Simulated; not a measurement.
# V_P (−1) in a 54-atom cell of BP (F-43m), part 2 of 2

One charge state (−1) of a vacancy in BP (F-43m), run in a cell of 54 host atoms with 1 P taken out.

Plane-wave PAW DFT, r2SCAN; relaxation and single points of a defect supercell at fixed charge in a uniform background.

So far: Set-up; Geometry, r2SCAN.

## (3) Single point

Level of this step: plane-wave PAW DFT, r2SCAN; single point of a charged defect supercell on the structure relaxed with r2SCAN; PAW set soft_1.

This run also reports how far each state near the gap is spread.

qm1.point/input.yaml

```yaml
crystal:
  checkpoint: "../qm1.relax.run"
  host: checkpoint
total_charge: -1
basis:
  ecutwfc: 500
  xc_grid: 2
hamiltonian:
  xc: r2scan
  pseudopotentials: { kind: paw, paw: { folder: soft_1 } }
kpoints:
  mp_grid: { grid: [2, 2, 2], shift: [0.5, 0.5, 0.5] }
scf:
  occupations: { method: fixed }
  max_iter: 80
output:
  forces: true
  eigenvalues: true
  charged_corrections:
    epsilon: 9.31
    static_epsilon: 9.42
    defect_position: [0.25, 0.583333, 0.583333]
  eigenstates: { localisation: true }
  populations: true
  band_densities: [{ bands: [v1, v1] }, { bands: [c1, c1] }]
  write_density: true
  write_potential: true
  volumetric_format: npy
checkpoint:
  read: "../qm1.relax.run"
  write: "../qm1.point.run"
  compress: false
  write_wavefunctions: false
  write_every: 100000
```

Started as:

```
dft run input.yaml --threads 4 --pin off --max-ram 7536MiB --backend cpu --events-out ev --progress --plain --runs-dir out
```

Numbers of over 12 decimals in the logs are rounded to 6 here.

Log:

```text
[...]
crystal.checkpoint: the structure is that of <dir>, a `relax` run, at its step 6: its result, under r2scan at a charge of -1 e; 53 atoms read, 0 with a starting moment; crystal.structure_sha256 for this input is
[...]
Crystal: 53 atoms, lattice volume = 688.559 Å³
Basis set: ecut = 500 eV, 17477 PW (Γ), exchange–correlation on 150×150×150 points (8 copies of the dense FFT grid, shifted against one another)
Bands: 159, of which v1, the nominal top of the filled ones, is band 106 counted from 1 (105 counted from 0)
Symmetry: 1 space group operations
[...]
k-points: 4 of 8 (time reversal used)
[...]
Stability of the state it starts from, as read at its close in the unpolarized treatment: not read negative (Ritz values of 1 − χ₀K, real part plus size of imaginary part, from 0.95 to 1.3, by its mixing steps under no symmetry)
[...]
SCF iter   1: F=—  HF=-23974.210952 eV  |F-HF|=—  |Δ(HF+E_count)|=         —  Δρ=5.04e-7  dr2=2.81e-9  dr2_τ=3.98e-11  ethr=4.19e-12  ⟨swp⟩=3.0  Hψ=1489  notcnv=0
[...]
SCF iter   2: F=-23974.210952 eV  HF=-23974.210952 eV  |F-HF|=1.06e-9  |Δ(HF+E_count)|=   1.30e-9  Δρ=3.47e-7  dr2=1.35e-9  dr2_τ=7.33e-12  ethr=1.33e-12  ⟨swp⟩=9.0  Hψ=2881  notcnv=0
SCF 1 converged in 2 iterations: F = -23974.210952 eV  dr2 = 1.35e-9
[...]
SCF converged after 2 iterations
Free energy (F): -23974.210952 eV
[...]
Internal energy: -23974.210952 eV  (E = F + TS)
E sigma→0 (E₀):  -23974.210952 eV
Fermi energy:    9.170198 eV
[...]
--- Forces (eV/Å), atoms counted from 1 ---
  atom   1  B      0.00733083     0.00192289     0.00037590
  atom   2  P      0.00334492     0.00184928     0.01282993
  [... 1 atom left out ...]
  atom   4  P      0.00315333    -0.00017417    -0.00495947
  [... 1 atom left out ...]
  atom   6  P     -0.01060306    -0.01327963     0.00031678
  [... 1 atom left out ...]
  atom   8  P      0.00264809     0.00830832    -0.00327713
  [... 7 atoms left out ...]
  atom  16  B     -0.00115697     0.00312152     0.00171842
  [... 4 atoms left out ...]
  atom  21  P     -0.00024834    -0.00262662    -0.00325587
  [... 3 atoms left out ...]
  atom  25  P      0.00173720    -0.00800756    -0.01805439
  [... 2 atoms left out ...]
  atom  28  B      0.00356942     0.00219622     0.00197136
  [... 3 atoms left out ...]
  atom  32  B      0.00107632     0.00030747     0.00354444
  [... 1 atom left out ...]
  atom  34  B     -0.00172904     0.00356643     0.00447603
  [... 12 atoms left out ...]
  atom  47  P     -0.01268507    -0.01045792     0.00177060
  [... 6 atoms left out ...]
  max |Σ_I F_I| component: 2.95e-3 eV/Å
--- Charged-cell corrections in eV (Makov–Payne, q = -1.000 e, ε = 9.310 of the electrons, 9.420 with the ions) ---
[...]
E_corr1          = +0.252948  (monopole, q²α_M/2εL)
  F Makov-Payne    = n/a  (the rows are of the electrons' constant alone; dft place-levels tells what screens the charge)
[...]
--- Band table (eV) ---
[...]
[... further k-points left out ...]
--- Löwdin populations: 53 sites ---
  site symbol       q [e]
     0      B      3.5768
     1      P      4.3963
  [... 1 atom left out ...]
     3      P      4.3492
  [... 1 atom left out ...]
     5      P      4.3478
  [... 1 atom left out ...]
     7      P      4.3492
  [... 7 atoms left out ...]
    15      B      3.5983
  [... 4 atoms left out ...]
    20      P      4.3476
  [... 3 atoms left out ...]
    24      P      4.3476
  [... 2 atoms left out ...]
    27      B      3.5981
  [... 3 atoms left out ...]
    31      B      3.5981
  [... 1 atom left out ...]
    33      B      3.5836
  [... 12 atoms left out ...]
    46      P      4.3474
  [... 6 atoms left out ...]
  spilling = 0.008604 (of n_electrons = 212.000000)
--- Band densities, each state counted as filled ---
  window                                       electrons  max residual (eV)  cut levels
  bands: [v1, v1]                               2.000000             2.4e-9           0
  bands: [c1, c1]                               2.000000             1.9e-5           1
```

Wall time 28 s (4 threads of Arm Neoverse V1, shared host); peak memory 2.7 GiB; 1.8 min of CPU time.

From eigenstates.tsv, first k-point; energies on the run's zero. The participation number counts the atoms that a state is spread over, of 53; bands count from 0.

```tsv
spin	band	energy (eV)	occupation	participation	largest share on	share
both	100	6.445	2.00	46.1	B52	0.03
both	101	6.503	2.00	46.7	B9	0.03
both	102	7.190	2.00	10.6	B16	0.16
both	103	7.201	2.00	47.5	B9	0.03
both	104	7.201	2.00	47.5	B9	0.03
both	105	9.170	2.00	8.2	B34	0.33
both	106	9.490	0.00	31.5	B16	0.11
both	107	9.490	0.00	31.5	B28	0.10
both	108	9.757	0.00	37.7	B28	0.08
both	109	9.757	0.00	37.7	B32	0.08
both	110	9.769	0.00	46.6	B34	0.04
```

Under r2SCAN at the first k-point of a 2×2×2 shifted mesh, the highest filled state is spread over 8 of 53 atoms, and the lowest empty one, 0.32 eV above it, is spread over 31 of 53 atoms.

Valence electrons by atom (Löwdin), nearest atoms first, with the excess over far atoms of the same element, which can also hold differences between inequivalent host sites (the log counts sites from 0):

```tsv
atom	distance from the centre (Å)	electrons	excess
B28	2.23	3.598	0.024
B32	2.23	3.598	0.024
B16	2.24	3.598	0.025
B34	2.30	3.584	0.010
P21	3.27	4.348	-0.044
P6	3.27	4.348	-0.044
P25	3.28	4.348	-0.044
P4	3.28	4.349	-0.042
```

Smooth density of the highest filled band in the ac plane at fractional y = 0.583, through the centre, with atoms of P within 0.45 Å of it.

Ten steps, logarithmic in the rise over the least value, from '_' (0.000 Å⁻³) to '@' (0.053 Å⁻³), each cell a mean:
```
------::::::==******++==--::........::--==++++++++::::--
........__....--++++==::......______......::--====::..::
--::..__..--==----==--::..__________..____..::==++==::--
++++--::::==++**========--::____......____..--==++++--==
**##++==--==******====++++==::____::::..____--==++++--==
##%%##**====++######====++++--::..::----::__::==++++--==
%%@@@@##++==++##%%@@##++==++==--::==++++++--::--++++--==
%%@@@@%%##++==++##@@@@%%++========++********++==++++====
##@@@@%%##++====**##%%%%##++==--==******##******++==--==
**##%%####++==--==++**####****==::++**************--::==
==++******++++========++++++++==::::++++======++++==::--
::--====++++++****++++======----....::::::::::------::::
--::::--==++**##%%%%##**==--::..__..::..______......::--
----::::--==**%%@@@@@@%%**++--....::----::..________..--
--==--::::==++##%%@@@@@@%%**==::..::--==--::..________::
::------::--==**##%%%%%%##**++--..::------::....______..
__..::----::--================--..::----::......________
______..::--::::--========------..::::....______________
________::==++++==++++++++++++++------::________________
________..==******======++++++++==++++==--..____________
....____..--++****++--::----------==****++--::________..
::::..____::==******++::__........==**##**++==::____....
------..__--==****##**==::______..--++######++==..__..::
--==--::..--++********==--....__..::==**####**++--..::--
```
Columns run along a (9.9 Å), rows up along c (9.9 Å). Atoms in or near the plane, at fractional coordinates: P at (0.25, 0.25), P at (0.25, 0.91), P at (0.58, 0.25), P at (0.58, 0.58), P at (0.58, 0.92), P at (0.92, 0.25), P at (0.92, 0.58), P at (0.92, 0.91).

Smooth density of the lowest empty band in the ac plane at fractional y = 0.583, through the centre, with atoms of P within 0.45 Å of it.

Values in Å⁻³, 13 rows by 16 columns, each cell a mean:
```
0.002 0.004 0.003 0.003 0.014 0.014 0.006 0.002 0.001 0.001 0.001 0.001 0.003 0.005 0.002 0.002
0.003 0.001 0.001 0.004 0.003 0.007 0.004 0.001 0.002 0.002 0.001 0.001 0.001 0.003 0.003 0.002
0.008 0.004 0.003 0.010 0.017 0.008 0.010 0.007 0.002 0.002 0.001 0.001 0.001 0.002 0.004 0.003
0.014 0.014 0.004 0.009 0.036 0.054 0.016 0.010 0.006 0.004 0.008 0.004 0.004 0.004 0.004 0.002
0.009 0.016 0.006 0.002 0.014 0.049 0.050 0.012 0.006 0.007 0.021 0.013 0.007 0.012 0.006 0.003
0.003 0.006 0.005 0.002 0.001 0.008 0.018 0.016 0.006 0.002 0.012 0.011 0.005 0.008 0.004 0.002
0.001 0.002 0.003 0.004 0.005 0.005 0.004 0.004 0.002 0.002 0.003 0.002 0.002 0.001 0.001 0.001
0.003 0.002 0.001 0.004 0.010 0.018 0.013 0.005 0.002 0.001 0.006 0.005 0.001 0.001 0.001 0.001
0.003 0.002 0.001 0.002 0.004 0.008 0.009 0.007 0.005 0.001 0.003 0.004 0.002 0.001 0.001 0.001
0.001 0.001 0.001 0.002 0.002 0.004 0.003 0.003 0.003 0.001 0.002 0.001 0.001 0.001 0.001 0.001
0.001 0.001 0.001 0.005 0.011 0.009 0.004 0.003 0.004 0.004 0.005 0.002 0.001 0.001 0.002 0.001
0.002 0.001 0.001 0.004 0.007 0.007 0.003 0.001 0.001 0.002 0.005 0.006 0.002 0.001 0.000 0.001
0.005 0.006 0.002 0.007 0.017 0.013 0.003 0.001 0.001 0.001 0.002 0.006 0.006 0.003 0.001 0.002
```
Columns run along a (9.9 Å), rows up along c (9.9 Å). Atoms in or near the plane, at fractional coordinates: P at (0.25, 0.25), P at (0.25, 0.91), P at (0.58, 0.25), P at (0.58, 0.58), P at (0.58, 0.92), P at (0.92, 0.25), P at (0.92, 0.58), P at (0.92, 0.91).

Electrostatic potential energy in the ac plane at fractional y = 0.583, through the centre, with atoms of P within 0.45 Å of it. With pseudopotentials it is smooth inside the atoms' cores, unlike the true potential.

Ten even steps from '_' (-42 eV) to '@' (13 eV), each cell a mean:
```
%%%%%%%%**..__..++%%%%%%%%##::____--##%%%%%%%%==..__::**
##%%%%%%##..______++%%%%%%%%--______--%%%%%%%%++______::
++%%@@@@%%++..____--##@@@@%%**::____..**%%@@@@##--______
++%%@@@@@@%%**--::==##%%@@@@%%##==::--**%%@@@@@@##==::::
##%%@@@@@@@@@@%%####%%@@@@@@@@@@%%####%%%%@@@@@@@@%%####
%%@@@@@@@@@@@@@@%%%%%%%%@@@@@@@@@@%%%%%%%%@@@@@@@@@@%%%%
##%%@@@@@@@@@@@@@@%%##%%%%%%%%%%%%%%##**##%%%%%%%%%%%%##
##%%@@@@@@@@@@@@@@@@%%%%%%##++++**%%##**##%%%%**++++##%%
%%%%@@@@@@@@@@@@@@@@@@%%%%##::__..==##%%%%%%%%==..__::**
##%%@@@@@@@@@@@@@@@@@@@@@@%%--______==%%%%@@%%++______..
++%%@@@@@@@@@@@@@@@@@@@@@@@@**::____..##%%@@@@%%--______
++%%@@@@@@@@@@@@@@@@@@@@@@@@%%##==::--##%%@@@@@@%%++::::
##%%@@@@@@@@@@@@@@@@@@@@@@@@@@@@%%####%%%%@@@@@@@@%%%%##
%%%%@@@@@@@@@@@@@@@@@@@@@@@@@@@@@@%%%%%%%%@@@@@@@@@@%%%%
**##%%%%%%%%%%@@%%%%%%%%@@%%%%%%%%%%######%%%%%%%%%%%%%%
##**##%%##++++**%%%%##%%%%##++++**####**##%%%%**++++##%%
%%%%%%%%**..__..++####%%%%##::__..==##%%%%%%##==____::**
##%%%%%%##::______++%%%%%%##--______==%%%%%%%%++______::
++%%@@@@%%++..____--##%%@@%%**::____::##%%@@@@##--______
++%%@@@@@@%%**--::==##%%@@@@%%##==::==##%%@@@@@@##++::::
##%%@@@@@@@@%%%%####%%@@@@@@@@@@%%####%%@@@@@@@@@@%%####
%%%%@@@@@@@@@@@@%%%%%%@@@@@@@@@@@@%%%%%%%%@@@@@@@@@@%%%%
####%%%%%%%%%%%%%%####%%%%%%%%%%%%%%##**##%%@@%%%%%%%%%%
##**##%%##++++##%%##**##%%##**++**%%##**##%%%%##++**##%%
```
Columns run along a (9.9 Å; values clipped at the 3rd and 97th percentile), rows up along c (9.9 Å). Atoms in or near the plane, at fractional coordinates: P at (0.25, 0.25), P at (0.25, 0.91), P at (0.58, 0.25), P at (0.58, 0.58), P at (0.58, 0.92), P at (0.92, 0.25), P at (0.92, 0.58), P at (0.92, 0.91).

From the caveats of place-levels on the r2SCAN run of this state at a 2×2×2 shifted mesh, each cut to its opening words:

- charge −1: it parts from the run at its places by a charge that spreads by about 1.4 Å along one vector (1.4 Å or more is wide), by its potential at epsilon 9.31, taken [...]

## (4) Summary of results

| Item | Value |
| --- | --- |
| charge | −1 |
| total moment | none, the run has no spin polarisation |
| energy over the lowest state of this charge, uncorrected | 0.03 eV |
| energy gained in the first finished relaxation of this state as set up | 2.03 eV, from the randomly displaced start |
| largest displacement from the ideal sites | 0.27 Å |
| atoms nearest to the centre | B 2.23, B 2.23, B 2.24, B 2.30, P 3.27, P 3.27, P 3.28, P 3.28, P 3.28, P 3.28, P 3.28, P 3.28, P 3.28, P 3.29 Å |
| correction by place-levels, image charge and alignment (r2SCAN) | 0.59 eV |
| highest filled state at the first k-point | spread over 8 of 53 atoms |
| lowest empty state at the first k-point | 0.32 eV above it, spread over 31 of 53 atoms |

**Reading.** At charge −1 the cell relaxes by 2.03 eV from its start (a figure that depends in part on that start) in its first finished relaxation; after the last one (r2SCAN) atoms stand up to 0.27 Å from the ideal sites; at the first k-point the highest filled state is spread over 8 of 53 atoms and the lowest empty one lies 0.32 eV above it. place-levels (r2SCAN) holds charge −1 at 2 μB (lowest) and 0 μB (0.05 eV over the lowest), and puts (0/−1) at 1.47 eV above the valence top, with a gap of 1.53 eV. Another run of this charge, with another spin or start, lies 0.03 eV lower under r2SCAN at a 2×2×2 shifted mesh, a margin that sampling or further relaxation can turn. The energy fell by 2.026 eV from the randomly displaced start; against the sites as typed, B34 ends farthest off, by 0.27 Å, once the mean shift is taken out. Limits: r2SCAN makes the gap too small and tends to spread out bound carriers.

[Logs are printed without paths, hosts, clocks, repeated set-up lines and the standing remarks that a program may print on its own settings, such as how far it seeks lower states.]

[Hosts, paths, dates, database ids (printed as entryN), source tags and the programs' standing remarks are cut or masked in the printed files.]

[A defect's name tells the site on which it was built; relaxed atoms can leave that site.]

[For some hosts the program warned that the k-mesh of the response run may be too coarse for force constants and the static dielectric constant; such warnings are not shown here.]
